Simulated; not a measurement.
# Charge state 0 of C_O in SiO2 (P3_121), part 2 of 2

Aim: the structure, spin and electronic states of C_O in SiO2 (P3_121) with charge 0. The model is a cell of 72 host atoms with 1 O taken out and 1 C put in.

Plane-wave PAW DFT, r2SCAN; relaxation and single points of a defect supercell.

So far: The starting structure; Relaxation, r2SCAN.

## (3) Levels and charges at this geometry

Level of this step: plane-wave PAW DFT, r2SCAN; single point of a neutral defect supercell on the structure relaxed with r2SCAN; PAW set soft_1.

The relaxed structure is kept and the sampling changed to a 2×2×2 shifted mesh. This run also reports how far each state near the gap is spread, and the spin density at the nuclei.

The sampling is now a 2×2×2 shifted mesh.

q0_M2.point/input.yaml

```yaml
crystal:
  checkpoint: "../q0_M2.relax.run"
  host: checkpoint
basis:
  ecutwfc: 500
  xc_grid: 2
hamiltonian:
  xc: r2scan
  pseudopotentials: { kind: paw, paw: { folder: soft_1 } }
kpoints:
  mp_grid: { grid: [2, 2, 2], shift: [0.5, 0.5, 0.5] }
magnetization:
  spin_polarized: true
  initial_magnetization: 2
  spin_locking: { lock_magnetization: hard }
scf:
  occupations: { method: fermi_dirac, width: 0.01 }
  max_iter: 100
output:
  forces: true
  eigenvalues: true
  charged_corrections:
    epsilon: [2.49, 2.49, 2.52]
    static_epsilon: [4.64, 4.64, 4.86]
    defect_position: [0.293394, 0.427913, 0.558959]
  eigenstates: { localisation: true }
  populations: true
  efg: {}
  band_densities: [{ bands: [v1, v1] }, { bands: [c1, c1] }]
  write_density: true
  write_potential: true
  volumetric_format: npy
checkpoint:
  read: "../q0_M2.relax.run"
  write: "../q0_M2.point.run"
  compress: false
  write_wavefunctions: false
  write_every: 100000
```

The run is started by

```bash
$ dft run input.yaml --threads 4 --pin off --max-ram 15073MiB --backend cpu --events-out ev --progress --plain --runs-dir out
```

Numbers of over 12 decimals in the logs are rounded to 6 here.

What it wrote:

```text
[...]
crystal.checkpoint: the structure is that of <dir>, a `relax` run, at its step 7: its result, under r2scan at a charge of 0 e; 72 atoms read, 0 with a starting moment; crystal.structure_sha256 for this input is
[...]
Crystal: 72 atoms, lattice volume = 908.797 Å³
Basis set: ecut = 500 eV, 23025 PW (Γ), exchange–correlation on 144×144×160 points (8 copies of the dense FFT grid, shifted against one another)
Bands: 264, of which v1, the nominal top of the filled ones, is band 191 counted from 1 (190 counted from 0)
Symmetry: 1 space group operations
[...]
k-points: 4 of 8 (time reversal used)
[...]
Stability of the state it starts from, as read at its close in the collinear treatment: not read, because the mixer in use, unlike msr1, does not test its closes by its own steps (another_mixer); its run was given moments
Starting moments: Σ|m| = 2 μB on 72 of 72 sites; this step starts from the density that it was given
[...]
SCF iter   5: F=-42399.874411 eV  HF=-42399.874411 eV  |F-HF|=6.90e-9  |Δ(HF+E_count)|=   2.64e-8  Δρ=9.51e-7 (↑9.46e-7 ↓9.51e-7)  dr2=2.83e-8  dr2_τ=2.16e-10  dr2_m=1.65e-10  M=2.000 μB ∫|m|=2.087 μB  ethr=2.62e-11  ⟨swp⟩=12.4  Hψ=14187  notcnv=0
SCF 1 converged in 5 iterations: F = -42399.874411 eV  dr2 = 2.83e-8
[...]
this state was not tested for a lower state beside it, because the mixer in use, unlike msr1, does not test its closes by its own steps (another_mixer; see scf.mixing.algorithm and scf.lower_state_search)
SCF converged after 5 iterations
Magnetization: 2.0000 μB (192.0000 up, 190.0000 down)
Absolute magnetization: 2.0896 μB (∫|ρ↑−ρ↓|, with the PAW one-centre terms)
[...]
Per-site moments (μB) at R_I (Å): [(2.0457021088449312e-6, 0.665372), (-7.811480495354012e-5, 0.664051), (7.083475242582028e-6, 0.663950), [... 69 left out ...]
Free energy (F): -42399.874411 eV
[...]
Internal energy: -42399.874411 eV  (E = F + TS)
E sigma→0 (E₀):  -42399.874411 eV
Fermi energy:    4.858340 (↑ 6.220334, ↓ 4.279949) eV
[...]
--- Forces (eV/Å), atoms counted from 1 ---
  atom   1  Si     0.00160210    -0.00081914    -0.00168991
  atom   2  Si    -0.00805968    -0.00226567    -0.00264243
  [... 1 atom left out ...]
  atom   4  O      0.00680744     0.00190018     0.00541727
  [... 4 atoms left out ...]
  atom   9  O     -0.00470008     0.00093839    -0.00247001
  atom  10  Si     0.00951834    -0.01197482    -0.00048189
  [... 3 atoms left out ...]
  atom  14  C      0.00186078    -0.00085400     0.00019344
  atom  15  O     -0.00725708     0.00160176     0.00280559
  atom  16  O     -0.00313354    -0.00111321    -0.00009763
  [... 9 atoms left out ...]
  atom  26  O      0.00628140     0.00211916    -0.00055016
  [... 3 atoms left out ...]
  atom  30  Si    -0.00028077    -0.01182741    -0.00065252
  [... 3 atoms left out ...]
  atom  34  O     -0.00367569     0.00740976    -0.00715267
  atom  35  O      0.00534968     0.00166409    -0.00214834
  [... 37 atoms left out ...]
  max |Σ_I F_I| component: 2.32e-3 eV/Å
--- PAW observables at the nuclei: V_zz in 10²¹ V/m², potentials from the cell's mean, atoms counted from 1 ---
  [... 6 lines on atoms farther from the defect left out ...]
  atom   4  O  V_zz =    +8.656593   η = 0.2803   by run symmetry: allowed
            electrostatic potential = -619.298030 V   contact ρ = 2152.649090 e/Å³   contact ρ_s (e/Å³): all electrons +0.037775, valence +0.088309
  [... 8 lines on atoms farther from the defect left out ...]
  atom   9  O  V_zz =    +8.631732   η = 0.2235   by run symmetry: allowed
[...]
atom  10  Si V_zz =    -2.734723   η = 0.1271   by run symmetry: allowed
[...]
atom  14  C  V_zz =    -4.174790   η = 0.0303   by run symmetry: allowed
[...]
atom  15  O  V_zz =    +8.769688   η = 0.1964   by run symmetry: allowed
[...]
atom  16  O  V_zz =    +8.496088   η = 0.2051   by run symmetry: allowed
[...]
atom  26  O  V_zz =    +9.050676   η = 0.2211   by run symmetry: allowed
[...]
atom  30  Si V_zz =    -2.320691   η = 0.4480   by run symmetry: allowed
[...]
atom  34  O  V_zz =    +8.435215   η = 0.2541   by run symmetry: allowed
[...]
atom  35  O  V_zz =    +8.483194   η = 0.2393   by run symmetry: allowed
[...]
--- Band table (eV; the first three rows and the last of 8) ---
[...]
[... further k-points left out ...]
--- Löwdin populations: 72 sites ---
  site symbol       q [e]    m [muB]
     0     Si      2.1981     0.0000
     1     Si      2.2010    -0.0016
  [... 1 atom left out ...]
     3      O      6.7830     0.0264
  [... 4 atoms left out ...]
     8      O      6.7886     0.0100
     9     Si      2.3519    -0.0035
  [... 3 atoms left out ...]
    13      C      4.5447     1.8302
    14      O      6.7808     0.0349
    15      O      6.7823     0.0318
  [... 9 atoms left out ...]
    25      O      6.7913     0.0067
  [... 3 atoms left out ...]
    29     Si      2.3499    -0.0027
  [... 3 atoms left out ...]
    33      O      6.7843     0.0187
    34      O      6.7871     0.0206
  [... 37 atoms left out ...]
  spilling = 0.013634 (of n_electrons = 382.000000)
--- Band densities, each state counted as filled ---
  window                                       electrons  max residual (eV)  cut levels
  bands: [v1, v1]                    1.000000 + 1.000000             3.1e-4           0
  bands: [c1, c1]                    1.000000 + 1.000000             2.4e-4           0
```

Run time: 3.8 min. Hardware: 4 threads of Arm Neoverse V1, shared host; peak memory 6.1 GiB.

Under r2SCAN at a 2×2×2 shifted mesh the largest force component on this structure is 0.01 eV/Å.

From eigenstates.tsv, first k-point; energies on the run's zero. The participation number counts the atoms that a state is spread over, of 72; bands count from 0.

```
spin  band  energy (eV)  occupation  participation  largest share on  share
down   184        1.860        1.00           28.8               O59   0.07
down   185        1.894        1.00           25.8                O5   0.09
down   186        1.920        1.00           31.5               O68   0.06
down   187        1.951        1.00           39.4               O16   0.04
down   188        1.966        1.00           38.7               O63   0.04
down   189        2.183        1.00           10.6               C14   0.24
down   190        6.377        0.00            2.1               C14   0.68
down   191        6.522        0.00            2.1               C14   0.68
down   192        9.550        0.00           65.9               O72   0.02
down   193       10.219        0.00           51.5               O62   0.03
down   194       10.320        0.00           48.6                O5   0.04
  up   186        1.910        1.00           36.3                O6   0.05
  up   187        1.936        1.00           41.4               O62   0.05
  up   188        1.948        1.00           41.7               O63   0.05
  up   189        1.985        1.00           40.6                O9   0.05
  up   190        3.070        1.00            2.1               C14   0.68
  up   191        3.339        1.00            2.0               C14   0.71
  up   192        9.522        0.00           66.2               O72   0.02
  up   193       10.207        0.00           52.5               O62   0.03
  up   194       10.280        0.00           49.5                O5   0.04
  up   195       10.441        0.00           61.1               O59   0.03
  up   196       10.938        0.00           58.4               O22   0.03
```

Under r2SCAN at the first k-point of a 2×2×2 shifted mesh, the highest filled state is spin up, spread over 2 of 72 atoms, and the lowest empty one, 3.04 eV above it, is spin down, spread over 2 of 72 atoms.

Valence electrons by atom (Löwdin), nearest atoms first, with the excess over far atoms of the same element, which can also hold differences between inequivalent host sites (the log counts sites from 0):

```
atom  distance from the centre (Å)  electrons  excess
 C14                          0.08      4.545       -
Si10                          1.73      2.352   0.153
Si30                          1.81      2.350   0.151
 O16                          2.65      6.782  -0.009
 O15                          2.76      6.781  -0.011
  O9                          2.77      6.789  -0.003
  O4                          2.77      6.783  -0.008
 O35                          2.79      6.787  -0.004
```

The largest moments in the atoms' spheres: C14 0.89, O15 0.03, O16 0.03, O4 0.02, O35 0.02, O34 0.02 μB.

Isotropic hyperfine couplings from the contact spin densities (Fermi contact term with core polarisation, no dipolar part), the largest:

```
atom  isotope  distance from the centre (Å)  contact spin density (e/Å³)  A (MHz)
 C14      13C                          0.08                         1.75    145.6
Si10     29Si                          1.73                       -0.544     35.8
Si30     29Si                          1.81                       -0.488     32.1
 O16      17O                          2.65                        0.318    -14.3
 O15      17O                          2.76                        0.190     -8.5
 O35      17O                          2.79                        0.123     -5.5
 O26      17O                          3.29                       0.0842     -3.8
Si12     29Si                          4.11                       0.0520     -3.4
  O9      17O                          2.77                       0.0503     -2.3
 O45      17O                          3.32                       0.0479     -2.1
```

Spin density in the bc plane at fractional x = 0.293, through the centre, with atoms of Si and O and C within 0.45 Å of it.

Ten even steps from '_' (-0.03 e/Å³) to '@' (0.63 e/Å³), each cell a mean:
```
________________________________________________________
________________________________________________________
________________________________________________________
________________________________________________________
________________________________________________________
________________________________________________________
________________________________________________________
____________________......______________________________
__________________..::--::..____________________________
__________________..==%%**..____________________________
__________________..::++@@%%--..________________________
______________________::@@@@==..________________________
______________________..----::..________________________
________________________....____________________________
________________________________________________________
________________________________________________________
________________________________________________________
________________________________________________________
________________________________________________________
________________________________________________________
________________________________________________________
________________________________________________________
________________________________________________________
________________________________________________________
```
Columns run along b (9.8 Å), rows up along c (10.8 Å). Atoms in or near the plane, at fractional coordinates: Si at (0.27, 0.00), O at (0.43, 0.06), Si at (0.26, 0.49), C at (0.44, 0.56), Si at (0.77, 0.00), O at (0.93, 0.05), Si at (0.77, 0.50), O at (0.94, 0.56).

Electrostatic potential energy in the bc plane at fractional x = 0.293, through the centre, with atoms of Si and O and C within 0.45 Å of it. With pseudopotentials it is smooth inside the atoms' cores, unlike the true potential.

Ten even steps from '0' (-32 eV) to '9' (10 eV), each cell a mean:
```
9999862110589999998620115899
9999986435799999999864468999
9999998888999999999988889999
9999999999999998999999999999
7579999999999963589999999999
5368999999999862489999999998
3358999999998742368999999986
0026899999998510158999999873
1037889999987632368889999864
5578888888720267788877777211
6899874225400068998741133000
9999840211532389998611203324
9999851111688899998720105889
9999874235899999999875457999
9999998888999999999998889999
9999999999999999999999999999
8899999999999965799999999999
5579999999999843689999999998
3357999999998632579999999986
0026899999987300268999999873
1026789999986410378899999874
5578767778610156787777787212
7899874113300078998741133000
9999861230332599998611203214
```
Columns run along b (9.8 Å; values clipped at the 3rd and 97th percentile), rows up along c (10.8 Å). Atoms in or near the plane, at fractional coordinates: Si at (0.27, 0.00), O at (0.43, 0.06), Si at (0.26, 0.49), C at (0.44, 0.56), Si at (0.77, 0.00), O at (0.93, 0.05), Si at (0.77, 0.50), O at (0.94, 0.56).

Valence density in the bc plane at fractional x = 0.293, through the centre, with atoms of Si and O and C within 0.45 Å of it. It is the smooth field of the valence electrons, not physical close to the nuclei.

Ten steps, logarithmic in the rise over the least value, from '0' (0.0 e/Å³) to '9' (7.3 e/Å³), each cell a mean:
```
2000123322333310001233223443
0000123332211000001233321111
1110112221100011111122211000
3332101110001234431111100012
5653100000001367642100000013
6764200000001367652100000024
5553210000001345542110000123
3333321100122333333322101223
4334443211245543334543213455
5334554323466654334544335787
5322444335666653223343347998
4211233234566542112332246787
2001233223444321001333223443
0001233332211100001233322110
0000122221100011111122211000
2221111110001233321011100001
5542100000002456531000000023
6653100000002467641000000124
5543210000012455532100000124
3333332100122333333321001123
3234554312345543345542113455
5334555333688753345553235787
5322444334799853224443347998
4211233224678642112332246787
```
Columns run along b (9.8 Å), rows up along c (10.8 Å). Atoms in or near the plane, at fractional coordinates: Si at (0.27, 0.00), O at (0.43, 0.06), Si at (0.26, 0.49), C at (0.44, 0.56), Si at (0.77, 0.00), O at (0.93, 0.05), Si at (0.77, 0.50), O at (0.94, 0.56).

From the caveats of place-levels on the r2SCAN run of this state at a 2×2×2 shifted mesh, each cut to its opening words:

- charge 0 (2 μB): its displacements don't fall off away from the defect: farther atoms stand 0.027 Å off the host's places
- charge 0 (2 μB): flagged: stability check not made

## (4) Summary of results

| Property | Result |
| --- | --- |
| charge | 0 |
| total moment | 2.00 μB, locked in the input |
| energy gained in the first finished relaxation of this state as set up | 4.13 eV, from the randomly displaced start |
| largest displacement from the ideal sites | 0.21 Å |
| neighbours of C14 | Si 1.79, Si 1.80, O 2.73, O 2.78, O 2.78, O 2.79, O 2.79, O 2.81 Å |
| move of C14 off its site | 0.08 Å |
| highest filled state at the first k-point | spin up, spread over 2 of 72 atoms |
| lowest empty state at the first k-point | 3.04 eV above it, spin down, spread over 2 of 72 atoms |
| largest contact hyperfine coupling | 146 MHz (13C, C14) |

At charge 0 the cell relaxes by 4.13 eV from its start (a figure that depends in part on that start) in its first finished relaxation; after the last one (r2SCAN) atoms stand up to 0.21 Å from the ideal sites; at the first k-point the highest filled state is spread over 2 of 72 atoms and the lowest empty one lies 3.04 eV above it. place-levels (r2SCAN) holds charge 0 at 2 μB (lowest) and 0 μB (1.24 eV over the lowest), and puts (+1/0) at 0.66 eV and (0/−1) at 4.21 eV above the valence top, with a gap of 6.60 eV. The energy fell by 4.127 eV from the randomly displaced start; against the sites as typed, O34 ends farthest off, by 0.21 Å, once the mean shift is taken out. What this leaves open: r2SCAN makes the gap too small and tends to spread out bound carriers.

[Logs are printed without paths, hosts, clocks, repeated set-up lines and the standing remarks that a program may print on its own settings, such as how far it seeks lower states.]

[Hosts, paths, dates, database ids (printed as entryN), source tags and the programs' standing remarks are cut or masked in the printed files.]

[A defect's name tells the site on which it was built; relaxed atoms can leave that site.]

[For some hosts the program warned that the k-mesh of the response run may be too coarse for force constants and the static dielectric constant; such warnings are not shown here.]
